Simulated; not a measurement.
# HfS3 (layers cut from the bulk crystal): band gap by G0W0 on HSE06

Aim: the quasiparticle gap of HfS3 (layers cut from the bulk crystal), starting from HSE06.

Main program and level: unnamed code; HSE06, then G0W0 on it, plane waves, PAW.

**1. Starting point**

The cell holds 8 atoms: 6 S and 2 Hf. Its edges and angles: a = 4.992 Å, b = 3.539 Å, c = 34.800 Å, α = 90.0°, β = 90.0°, γ = 90.0°. It derives from HfS3. Vacuum lies along c.

The structure was relaxed with PBEsol-D3(BJ). The runs that relaxed it are not among those shown. Spin-orbit coupling is left out unless a step names it. The Coulomb interaction is cut off across the vacuum.

**2. HSE06 levels on the mesh and at the corners of the zone**

The screened hybrid is the usual rung above semilocal functionals: a quarter of exact exchange, cut off beyond a few ångström.

This step: DFT, HSE06, plane waves, PAW; PAW set soft_1.

File input.yaml:

```yaml
crystal:
  lattice:
    - [4.9917651798, 0.0, 0.0]
    - [0.0, 3.5386691292, 0.0]
    - [0.0, 0.0, 34.8]
  atoms:
    - { symbol: S, position: [0.4648247669, 0.75, 0.4163416915] }
    - { symbol: S, position: [0.8839803999, 0.75, 0.4163493427] }
    - { symbol: Hf, position: [0.6743789987, 0.25, 0.4605706274] }
    - { symbol: S, position: [0.1743810998, 0.25, 0.4861492344] }
    - { symbol: S, position: [0.6743778502, 0.75, 0.5138507656] }
    - { symbol: Hf, position: [0.1743799513, 0.75, 0.5394293726] }
    - { symbol: S, position: [0.9647785501, 0.25, 0.5836506573] }
    - { symbol: S, position: [0.3839341831, 0.25, 0.5836583085] }
  periodic: [true, true, false]
kpoints:
  mp_grid: { grid: [2, 4, 1] }
  band_path:
    path:
      - [0.0, 0.0, 0.0]
      - [0.5, 0.0, 0.0]
      - [0.5, 0.5, 0.0]
      - [0.0, 0.5, 0.0]
      - [0.2, 0.0, 0.0]
      - [0.05, 0.0, 0.0]
    npoints: 1
hamiltonian:
  xc: hse06
  pseudopotentials: { kind: paw, paw: { folder: soft_1 } }
scf:
  occupations: { method: fixed }
  n_extra_bands: 6
  convergence: { dr2_threshold: 1.0e-10 }
output:
  eigenvalues: true
  write_density: true
  write_potential: true
  elf: true
  volumetric_format: npy
```

Command:

```bash
$ dft run input.yaml --threads 4 --pin off --max-ram 17510MiB --backend cpu --events-out ev --progress --plain --runs-dir out
```

Numbers of over 12 decimals in the logs are rounded to 6 here.

The program printed:

```text
scf.n_extra_bands = 6 over 44 filled bands (N_el = 88.0): the run solves 50 bands
exact exchange: scf.exx.singularity resolves to wigner_seitz, which cuts the screened interaction at the faces of the exchange supercell's Wigner-Seitz cell, so that each pair interacts once, at the shortest of its separations (the periodic images that this leaves out come, for a point-like exchange hole, to about 0.002 eV on a filled level). The cut falls within the interaction's reach, and what an exchange supercel [...]
Engine: dft, x86_64-unknown-linux-gnu
Pseudopotentials: kind: paw
Pseudopotential: S, paw, valence charge 6, recommended cutoff 420 eV (normal), soft_1/S.paw
Pseudopotential: Hf, paw, valence charge 26, recommended cutoff 420 eV (normal), soft_1/Hf.paw
Functional definition: HSE06
  parameter a = 0.25
  parameter omega = 0.11/bohr
  exchange = pbe_x - a*pbe_x_sr(omega) + a*exact_x_sr(omega)
  correlation = pbe_c
davidson cushion auto → on  (no smearing: the cushion is to keep the highest requested band from converging to the state above it; pin scf.eigensolver.cushion to override)
Crystal: 8 atoms, lattice volume = 614.714 Å³
Basis set: ecut = 420 eV, 12035 PW (Γ)
Bands: 50, of which v1, the nominal top of the filled ones, is band 44 counted from 1 (43 counted from 0)
Symmetry: 4 space group operations
Space group: P21/m (ITA 11), of the structure as read, at distance tolerance 8.5e-5 Å
k-points: 6 of 8
Non-local potential: S, projectors of the file, l = 0: 2, l = 1: 2, l = 2: 1
Non-local potential: Hf, projectors of the file, l = 0: 3, l = 1: 2, l = 2: 2, l = 3: 3
PAW form: soft (Blöchl's): semilocal exchange-correlation on the pseudo side does not see the compensation charge
PAW frozen core: S, regenerated for the run's functional, and the local potential with it (the file was generated under x = pbe(κ = 0.804, μ = 0.219515), c = pbe(β = 0.066725))
PAW frozen core: Hf, regenerated for the run's functional, and the local potential with it (the file was generated under x = pbe(κ = 0.804, μ = 0.219515), c = pbe(β = 0.066725))
PAW one-centre angular grid: S, 110 points (default); XC on 64 Gauss nodes
PAW one-centre angular grid: Hf, 590 points (default); XC on 64 Gauss nodes
Initial density: superposition of atomic densities (neutral atoms: chi_scale 0, normalization atom)
Initial wavefunctions: pseudopotential atomic-orbital guess
Functional: x = pbe(κ = 0.804, μ = 0.219515), c = pbe(β = 0.066725), warm-up for x = pbe(κ = 0.804, μ = 0.219515) + 0.25 (exact − pbe) at short range (hse, ω = 0.207870 Å⁻¹), c = pbe(β = 0.066725); HSE06 as pw.x's `hse` composes it (authors' and Libxc's form: `xc: wpbeh`)
iter 1 solved again at ethr=5.14e-3 eV; its pass at ethr=1.00e-1 eV (dr2=4.52e0 eV) is discarded
SCF iter   1: F=—  HF=-36867.041965 eV  |F-HF|=—  |Δ(HF+E_count)|=         —  Δρ=2.43e-2  dr2=4.72e0  ethr=5.14e-3  ⟨swp⟩=6.0  Hψ=1776  notcnv=0
preconditioner: auto → none  [insulator: Δε(μ)=1.448 eV  Ē_g=10.873 eV  n_scr=72 (ndim 8)  ℏωp=12.7 eV  f_vac=0.726]
SCF iter   2: F=—  HF=-36865.964808 eV  |F-HF|=—  |Δ(HF+E_count)|=    1.08e0  Δρ=1.12e-2  dr2=1.33e0  ethr=5.14e-3  ⟨swp⟩=4.2  Hψ=827  notcnv=0  defer=2
SCF iter   3: F=—  HF=-36865.889071 eV  |F-HF|=—  |Δ(HF+E_count)|=   7.57e-2  Δρ=7.02e-3  dr2=1.12e0  ethr=1.51e-3  ⟨swp⟩=5.0  Hψ=818  notcnv=0
iter 4 solved again at ethr=1.15e-4 eV; its pass at ethr=1.27e-3 eV (dr2=1.01e-1 eV) is discarded
SCF iter   4: F=—  HF=-36865.740998 eV  |F-HF|=—  |Δ(HF+E_count)|=   1.48e-1  Δρ=3.92e-3  dr2=1.03e-1  ethr=1.15e-4  ⟨swp⟩=3.3  Hψ=1410  notcnv=0
SCF iter   5: F=—  HF=-36865.722069 eV  |F-HF|=—  |Δ(HF+E_count)|=   1.89e-2  Δρ=1.69e-3  dr2=1.26e-2  ethr=1.15e-4  ⟨swp⟩=3.5  Hψ=716  notcnv=0
SCF iter   6: F=—  HF=-36865.722594 eV  |F-HF|=—  |Δ(HF+E_count)|=   5.25e-4  Δρ=5.07e-4  dr2=1.02e-3  ethr=1.43e-5  ⟨swp⟩=4.0  Hψ=828  notcnv=0
SCF iter   7: F=—  HF=-36865.722910 eV  |F-HF|=—  |Δ(HF+E_count)|=   3.16e-4  Δρ=1.09e-4  dr2=4.85e-5  ethr=1.16e-6  ⟨swp⟩=4.3  Hψ=956  notcnv=0
SCF iter   8: F=-36865.722874 eV  HF=-36865.722886 eV  |F-HF|=1.15e-5  |Δ(HF+E_count)|=   2.47e-5  Δρ=3.76e-5  dr2=1.47e-5  ethr=5.51e-8  ⟨swp⟩=4.3  Hψ=1035  notcnv=0
SCF 1 stopped early in 8 iterations: F = -36865.722874 eV  dr2 = 1.47e-5
  greatest PAW one-centre occupation: 0.998 electrons in one spin orbital (limit 2), on the Hf atom at site 5 (counted from 0), in its partial waves of l = 0
Initial density: handed on by an earlier stage of this run
Initial wavefunctions: those handed on with the density
Functional: x = pbe(κ = 0.804, μ = 0.219515) + 0.25 (exact − pbe) at short range (hse, ω = 0.207870 Å⁻¹), c = pbe(β = 0.066725); HSE06 as pw.x's `hse` composes it (authors' and Libxc's form: `xc: wpbeh`)
Exchange kernel: α = 0.2500, screened, ω = 0.2079 Å⁻¹, Wigner–Seitz truncation, v(0) = 986.4408 eV·Å³, q-mesh 2×4×1, nearest image of the exchange supercell L = 9.98 Å, pair-density grid 36×24×240, without the augmentation charges, whose exchange is taken in its separable form by FFT convolution over the k-point mesh (the finest that the files' search goes to), smooth part of the exact exchange by density-matrix convolution
Frozen-core exchange: fock
[...]
preconditioner: auto → none  [insulator: Δε(μ)=2.026 eV  Ē_g=13.805 eV  n_scr=72 (ndim 8)  ℏωp=12.7 eV  f_vac=0.732]
[...]
SCF iter   7: F=-36870.081763 eV  HF=-36870.081765 eV  |F-HF|=1.19e-6  |Δ(HF+E_count)|=   4.23e-5  Δρ=2.17e-5  dr2=4.82e-6  ethr=8.23e-8  ⟨swp⟩=3.8  Hψ=814  notcnv=0
SCF 2 stopped early in 7 iterations: F = -36870.081763 eV  dr2 = 4.82e-6
  greatest PAW one-centre occupation: 1.001 electrons in one spin orbital (limit 2), on the Hf atom at site 5 (counted from 0), in its partial waves of l = 0
hybrid outer 1: dexx = +4.185e-2 eV, tail = 1.96e-3 eV
Exchange kernel: α = 0.2500, screened, ω = 0.2079 Å⁻¹, Wigner–Seitz truncation, v(0) = 986.4408 eV·Å³, q-mesh 2×4×1, nearest image of the exchange supercell L = 9.98 Å, pair-density grid 36×24×240, without the augmentation charges, whose exchange is taken in its separable form by FFT convolution over the k-point mesh (the finest that the files' search goes to), smooth part of the exact exchange by density-matrix convolution
Frozen-core exchange: fock
SCF iter   1: F=—  HF=-36870.081216 eV  |F-HF|=—  |Δ(HF+E_count)|=         —  Δρ=3.50e-5  dr2=8.20e-6  ethr=1.12e-5  ⟨swp⟩=2.5  Hψ=666  notcnv=0
preconditioner: auto → none  [insulator: Δε(μ)=1.987 eV  Ē_g=13.587 eV  n_scr=72 (ndim 8)  ℏωp=12.7 eV  f_vac=0.732]
SCF iter   2: F=—  HF=-36870.081221 eV  |F-HF|=—  |Δ(HF+E_count)|=   4.43e-6  Δρ=1.58e-5  dr2=1.48e-6  ethr=8.63e-9  ⟨swp⟩=5.5  Hψ=1166  notcnv=0  defer=5
SCF iter   3: F=—  HF=-36870.081224 eV  |F-HF|=—  |Δ(HF+E_count)|=   3.59e-6  Δρ=6.85e-6  dr2=4.34e-7  ethr=9.42e-10  ⟨swp⟩=5.5  Hψ=1110  notcnv=0  defer=5
iter 4 solved again at ethr=3.16e-11 eV; its pass at ethr=4.07e-10 eV (dr2=2.78e-8 eV) is discarded
SCF iter   4: F=—  HF=-36870.081224 eV  |F-HF|=—  |Δ(HF+E_count)|=   6.62e-8  Δρ=1.85e-6  dr2=3.80e-8  ethr=3.16e-11  ⟨swp⟩=3.7  Hψ=1481  notcnv=0
SCF iter   5: F=—  HF=-36870.081224 eV  |F-HF|=—  |Δ(HF+E_count)|=   8.55e-8  Δρ=1.20e-6  dr2=2.36e-8  ethr=3.16e-11  ⟨swp⟩=5.2  Hψ=989  notcnv=0  defer=20
SCF iter   6: F=—  HF=-36870.081224 eV  |F-HF|=—  |Δ(HF+E_count)|=   1.01e-8  Δρ=3.52e-7  dr2=1.43e-9  ethr=2.57e-11  ⟨swp⟩=4.8  Hψ=897  notcnv=0
SCF iter   7: F=—  HF=-36870.081224 eV  |F-HF|=—  |Δ(HF+E_count)|=   6.55e-9  Δρ=3.18e-7  dr2=8.30e-10  ethr=2.58e-12 (applied; sched 1.00e-12)  ⟨swp⟩=8.7  Hψ=937  notcnv=0
SCF iter   8: F=-36870.081224 eV  HF=-36870.081224 eV  |F-HF|=1.46e-10  |Δ(HF+E_count)|=  3.06e-10  Δρ=7.96e-8  dr2=7.92e-11  ethr=2.03e-12 (applied; sched 1.00e-12)  ⟨swp⟩=3.0  Hψ=744  notcnv=0
SCF 3 converged in 8 iterations: F = -36870.081224 eV  dr2 = 7.92e-11
hybrid outer 2: dexx = +4.538e-6 eV, tail = 1.22e-7 eV, Δε = 6.54e-3 eV (about 1.87e-4 eV left of the loop's levels)
NSCF: frozen V_eff on 6 k-points
WARN: The output density's exchange-correlation potential varies sharply where the density is thin. Do not read a vacuum level from v_tot or v_xc, or from such a field of the output density. On a cell that repeats whose density bears no net charge and no dipole along the vacuum's axis use v_es (v_loc + v_h of the components); under efield.dipole_correction with no amplitude use v_es + v_field, which holds any externa [...]
hybrid SCF converged: 2 outer / 15 inner (+8 warm-up), last move |dexx| = 4.54e-6 eV, tail = 1.22e-7 eV
Stability not checked: this state was not tested for a lower state beside it, because the functional holds exact exchange (a hybrid, or Hartree-Fock), whose exchange loop this test does not read (fock_operator; see scf.lower_state_search)
Free energy (F): -36870.081224 eV
Frozen-core exchange: fock
Harris-Foulkes:  -36870.081224 eV  (|F-HF|=1.46e-10)
Internal energy: -36870.081224 eV  (E = F + TS)
E sigma→0 (E₀):  -36870.081224 eV
Fermi energy:    -6.572005 eV
--- Per-component energies (eV) ---
  E_band       = -1888.951023
  E_kinetic    = 1444.854455
  E_local      = -274179.330648  (includes V_loc(G=0)·N_el)
  E_nonlocal   = 299.481158
  E_hartree    = 135941.157555
  E_xc         = -852.220098
  E_vxc        = -803.238297  (∫ρ·V_xc dr)
  E_exx        = -298.851591  (= α·E_x^exact, valence–valence)
  E_paw        = -18941.557050  (= ΣΔE_a)
  E_vpaw       = 64.669590  (= ΣTr[D̂ρ^β])
  E_aug_tail   = 0.000152  (compensation charges beyond the density's cutoff)
  E_ewald      = 119714.640470
  E_core_change = 1.744374  (= ΣΔE_core)
  E_smearing   = -0.000000  (= −TS)
  E_closure    = -0.000000  (closes the sum)
  Σ components = -36870.081224   (vs F -36870.081224, Δ=-2.18e-11)
--- Band table (eV; the first three rows and the last of 6) ---
  k-point 0: bands = [... 40 lower, -6.8867, -6.7592, -6.5763, -6.5720, -4.5847, -3.6911, -1.6124, -1.3910, ... 2 higher]
  k-point 1: bands = [... 40 lower, -7.7889, -7.5788, -7.3215, -7.1881, -2.8404, -2.3942, -1.4798, -1.3123, ... 2 higher]
  k-point 2: bands = [... 40 lower, -8.6132, -8.6132, -7.4365, -7.4365, -1.7325, -1.7325, -0.9481, -0.9481, ... 2 higher]
  k-point 5: bands = [... 40 lower, -8.3427, -8.3427, -7.7372, -7.7372, -3.9091, -3.9091, -1.8281, -1.8281, ... 2 higher]
  the weakly bound empty levels are not read free of the cell's end (exact_exchange)
```

Wall time 2.8 min (4 threads of Intel Xeon 6975P-C (Granite Rapids), shared host); peak memory 8.4 GiB; 10 min of CPU time.

In the SCF lines HF is the Harris–Foulkes energy and dr2 the Hartree energy of the density residual, in eV; the loop may stop once dr2 is under the threshold and the program's other checks hold. Hψ counts applications of the Hamiltonian.

Numbers from this step:

```yaml
gap: 1.850 eV
valence_top_at: k = (0.200, 0.000, 0.000)
conduction_bottom_at: Γ
least_direct_gap: 1.967 eV
cell_height: 34.8 Å
thickness_between_outer_atoms: 5.823 Å
ionisation_potential_top_face: 6.435 eV
electron_affinity_top_face: 4.585 eV
exact_exchange_fraction: 0.25
```

The gap is indirect, with the least direct gap 0.12 eV higher.

Electrostatic potential energy in the ca plane at fractional y = 0.250, with atoms of Hf and S within 0.2 Å of it. With pseudopotentials it is smooth inside the atoms' cores, unlike the true potential.

Values in eV, 7 rows by 16 columns, each cell a mean:
```
  0   0   0   0   0   0  -1  -3 -12 -11  -4  -2 -25 -38  -4   0
  0   0   0   0   0   0  -1  -7 -33 -30  -5  -1  -7 -12  -1   0
  0   0   0   0   0   0  -1  -8 -34 -32  -5  -1  -5  -6  -1   0
  0   0   0   0   0   0  -1  -4 -18 -16  -4  -2 -21 -34  -3   0
  0   0   0   0   0   0   0  -1  -4 -19 -11  -3 -26 -40  -4   0
  0   0   0   0   0   0   0  -1  -5 -39 -28  -5 -11 -18  -2   0
  0   0   0   0   0   0   0  -1  -4 -28 -17  -4 -23 -36  -4   0
```
Columns run along c (16.0 Å, from fractional 0.21 to 0.67 of the cell; values clipped at the 3rd and 97th percentile), rows up along a (5.0 Å). Atoms in or near the plane, at fractional coordinates: Hf at (0.46, 0.67), S at (0.49, 0.17), S at (0.58, 0.96), S at (0.58, 0.38).

Valence density in the ca plane at fractional y = 0.250, with atoms of Hf and S within 0.2 Å of it. It is the smooth field of the valence electrons, not physical close to the nuclei.

Values in e/Å³, 7 rows by 16 columns, each cell a mean:
```
 0  0  0  0  0  0  0  0  0  0  0  0  1  1  0  0
 0  0  0  0  0  0  0  0  8  6  0  0  0  0  0  0
 0  0  0  0  0  0  0  0 14 10  0  0  0  0  0  0
 0  0  0  0  0  0  0  0  1  1  0  0  1  1  0  0
 0  0  0  0  0  0  0  0  0  1  0  0  1  1  0  0
 0  0  0  0  0  0  0  0  0  1  1  0  1  1  0  0
 0  0  0  0  0  0  0  0  0  1  1  0  1  1  0  0
```
Columns run along c (16.0 Å, from fractional 0.21 to 0.67 of the cell), rows up along a (5.0 Å). Atoms in or near the plane, at fractional coordinates: Hf at (0.46, 0.67), S at (0.49, 0.17), S at (0.58, 0.96), S at (0.58, 0.38).

(Continued in part 2 of 2.)

[Paths, hosts, dates, memory and timing lines, banners, echoed tables and standing remarks are left out of the program output.]

[Logs are printed without paths, hosts, clocks, repeated set-up lines and the standing remarks that a program may print on its own settings, such as how far it seeks lower states.]

[Runs of the session that timed out or met a known fault of the program may be left out.]

[Cells called generated may have been cut or substituted from an entry of the Crystallography Open Database or the Materials Project.]

[Hosts, paths, dates, database ids (printed as entryN), source tags and the programs' standing remarks are cut or masked in the printed files.]
